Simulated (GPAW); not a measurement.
## ZnS (Wurtzite-2H): converging an optical spectrum

Aim: the local-field cutoff that the static response and the spectrum of ZnS (Wurtzite-2H) need.

Main program and level: GPAW 26.7.0; DFT, PBE, plane-wave PAW (GPAW data sets), scalar-relativistic, RPA, optical limit.

The database entry behind the starting cell differs from later determinations by our own check (about 0.4 % short), so it need not match the best structure at ambient conditions.

## 1. Starting point

Symmetry: P6_3mc, No. 186, hexagonal system. Conventional cell: a = 3.811 Å, b = 3.811 Å, c = 6.234 Å, α = 90.00°, β = 90.00°, γ = 120.00°. Nearest to Zn lie 4 S at 2.31 to 2.40 Å. Nearest to S lie 4 Zn at 2.31 to 2.40 Å. Farther neighbours and most contacts between anions are not listed.

Coordinates:

```xyz
4
Lattice="3.8110 0.0000 0.0000 -1.9055 3.3004 0.0000 0.0000 0.0000 6.2340" Properties=species:S:1:pos:R:3 pbc="T T T"
Zn    1.9055    1.1001    3.1170
Zn    0.0000    2.2003    0.0000
S     1.9055    1.1001    5.5171
S     0.0000    2.2003    2.4001
```

## 2. Spectrum

Transitions between filled and empty bands, summed over the zone, give the optical response, so mesh, band count and broadening shape it.

The size of the dielectric matrix is changed.

File df.py:

```python
from gpaw.response.df import DielectricFunction

df = DielectricFunction('full.gpw', frequencies={'type': 'nonlinear', 'domega0': 0.03, 'omega2': 8},
                        ecut=15,
                        eta=0.12,
                        nbands=61,
                        txt='df.txt')
for direction in ['x']:
    df.get_dielectric_function(xc='RPA', direction=direction, filename=f'df_{direction}.csv')
```

Started as:

```
$ OMP_NUM_THREADS=1 python df.py
```

Numbers of over 12 decimals in the logs are rounded to 6 here.

The log of the run:

```text
Using integrator: PointIntegrator
NonLinearFrequencyDescriptor(from 0.000 to 48.339 eV, 461 points)
Nonperiodic BCs:  [False False False]
Using integrator: PointIntegrator
NonLinearFrequencyDescriptor(from 0.000 to 48.339 eV, 461 points)
Nonperiodic BCs:  [False False False]

Calculating chi0 body with:
    Ground state adapter containing:
    Number of spins: 1
    Number of kpoints: 864
    Number of irreducible kpoints: 100
    Number of completely occupied states: 18
    Number of partially occupied states: 18

    Linear response parametrization:
    q_c: [0.0, 0.0, 0.0]
[...]
Calculating chi0 optical extensions with:
    Ground state adapter containing:
    Number of spins: 1
    Number of kpoints: 864
    Number of irreducible kpoints: 100
    Number of completely occupied states: 18
    Number of partially occupied states: 18

    Linear response parametrization:
    Number of frequency points: 461
    Planewave cutoff: 15.0
    Number of bands: 61
    Number of planewaves: 9
    Broadening (eta): 0.12
Integrating chi0 head and wings.

Symmetries of q_c:
    Direct symmetries (Uq -> q): 6
    Indirect symmetries (TUq -> q): 6
In total 12 allowed symmetries.

100 groups of equivalent kpoints. 88.425926% reduction.

Integral kind: spectral function wings
```

It took 46 s on 1 thread of Arm Neoverse V2, shared host; peak memory 0.27 GiB.

The Im ε, E ∥ x has structure finer than the step of the table below, so its rows give means over 0.25 eV, whole bins alone (the curve runs from 0 to 14.0 eV). Peaks (eV: height): 5.270: 10.6, 5.816: 10.5, 6.930: 8.58.

Values under the direct gap are tails of Lorentzian lines. The Im ε, E ∥ x by photon energy; means over each step:

```csv
photon energy (eV),"Im ε, E ∥ x"
0.25,0.00960
0.50,0.0196
0.75,0.0305
1.00,0.0431
1.25,0.0585
1.50,0.0792
1.75,0.113
2.00,0.204
2.25,0.457
2.50,0.480
2.75,1.09
3.00,1.03
3.25,1.64
3.50,1.49
3.75,2.39
4.00,3.16
4.25,3.90
4.50,5.61
4.75,5.74
5.00,7.24
5.25,10.1
5.50,8.43
5.75,9.89
6.00,8.42
6.25,7.59
6.50,8.15
6.75,7.95
7.00,8.23
7.25,7.46
7.50,6.71
7.75,5.80
8.00,5.45
8.25,5.32
8.50,5.07
8.75,4.57
9.00,3.88
9.25,3.27
9.50,3.11
9.75,3.30
10.00,3.27
10.25,2.97
10.50,2.91
10.75,2.47
11.00,2.25
11.25,2.07
11.50,1.92
11.75,1.67
12.00,1.50
12.25,1.41
12.50,1.32
12.75,1.19
13.00,1.21
13.25,1.15
13.50,0.981
13.75,0.849
```

## 3. Local-field cutoff

This series holds local fields. The dielectric matrix grows with this cutoff, and its cost grows faster.

Edit df.py of step 2 so:

```diff
@@ -3,3 +3,3 @@
 df = DielectricFunction('full.gpw', frequencies={'type': 'nonlinear', 'domega0': 0.03, 'omega2': 8},
-                        ecut=15,
+                        ecut=25,
                         eta=0.12,
```

The other runs of the series differ from it in this setting alone.

```csv
local-field cutoff,electronic dielectric constant ε∞ along x,against the last (%),main peak (eV),curve against the last (%),time,memory (GiB)
15 eV,5.849,+7.05,5.27,9.8,46 s,0.27
25 eV,5.558,+1.70,5.26,3.6,46 s,0.27
35 eV,5.555,+1.66,5.27,3.5,46 s,0.28
90 eV,5.482,+0.31,5.28,0.5,53 s,0.63
110 eV,5.472,+0.13,5.28,0.2,61 s,1.1
140 eV,5.465,+0.00,5.28,0.0,81 s,2.3
```

The curve's departure is the area between Im ε of a run and of the last, over the area under the last, as far as both reach. Times are for 1 thread of Arm Neoverse V2, shared host.

The Im ε has structure finer than the step of the table below, so its rows give means over 0.5 eV, whole bins alone (the curve runs from 0 to 14.0 eV). Peaks (eV: height): 15 eV 5.27: 10.6, 5.82: 10.5, 6.93: 8.58; 90 eV 5.27: 9.72, 5.82: 9.50; 140 eV 5.27: 9.65, 5.82: 9.49.

The runs together. Im ε against photon energy; means over each step:

```csv
photon energy (eV),15 eV,90 eV,140 eV
0.5,0.0197,0.0181,0.0179
1.0,0.0434,0.0399,0.0395
1.5,0.0807,0.0746,0.0739
2.0,0.240,0.229,0.227
2.5,0.610,0.583,0.577
3.0,1.23,1.17,1.15
3.5,1.65,1.53,1.51
4.0,3.06,2.73,2.69
4.5,5.40,4.77,4.69
5.0,7.54,6.68,6.58
5.5,9.14,8.34,8.30
6.0,8.60,7.95,7.96
6.5,7.99,7.09,7.10
7.0,8.01,6.91,6.92
7.5,6.72,5.97,5.98
8.0,5.47,4.96,4.98
8.5,5.02,4.68,4.70
9.0,3.88,3.77,3.79
9.5,3.17,3.00,3.01
10.0,3.23,3.09,3.09
10.5,2.84,2.80,2.79
11.0,2.24,2.34,2.34
11.5,1.90,2.03,2.03
12.0,1.52,1.64,1.64
12.5,1.31,1.40,1.41
13.0,1.20,1.25,1.25
13.5,0.988,1.09,1.09
```

From 90 eV on, the result stays within 1 % of the last run, at 66 % of its time. The whole curve is within 5 % from 25 eV on.

## 4. Results

- local-field cutoff: 90 eV (5.482, 53 s)

What this shows: Settings that hold the static response within 1 %: local-field cutoff: 90 eV. The cheapest run is off by 7.0 %. For the whole curve within 5 %: local-field cutoff: 25 eV. The other settings weren't varied here. Convergence concerns the numerics only. Excitons and phonon-assisted transitions are missing; PBE gaps are as a rule too small, which pulls the onset down and ε∞ up. The sum runs over mesh points, so small or evenly spaced maxima can still be ripples of the mesh. The local-field cutoff is low, so local fields may not be converged. In this version of GPAW the matrix elements of the optical limit are incomplete, which can lower ε − 1 by up to a tenth where first-row anions or d states rule, and shift it by more in d metals.

[Machine, clock and banner lines and Python warnings are left out of the logs.]

[Logs are printed without paths, hosts, clocks, repeated set-up lines and the standing remarks that a program may print on its own settings, such as how far it seeks lower states.]

[Hosts, paths, dates, database ids (printed as entryN), source tags and the programs' standing remarks are cut or masked in the printed files.]
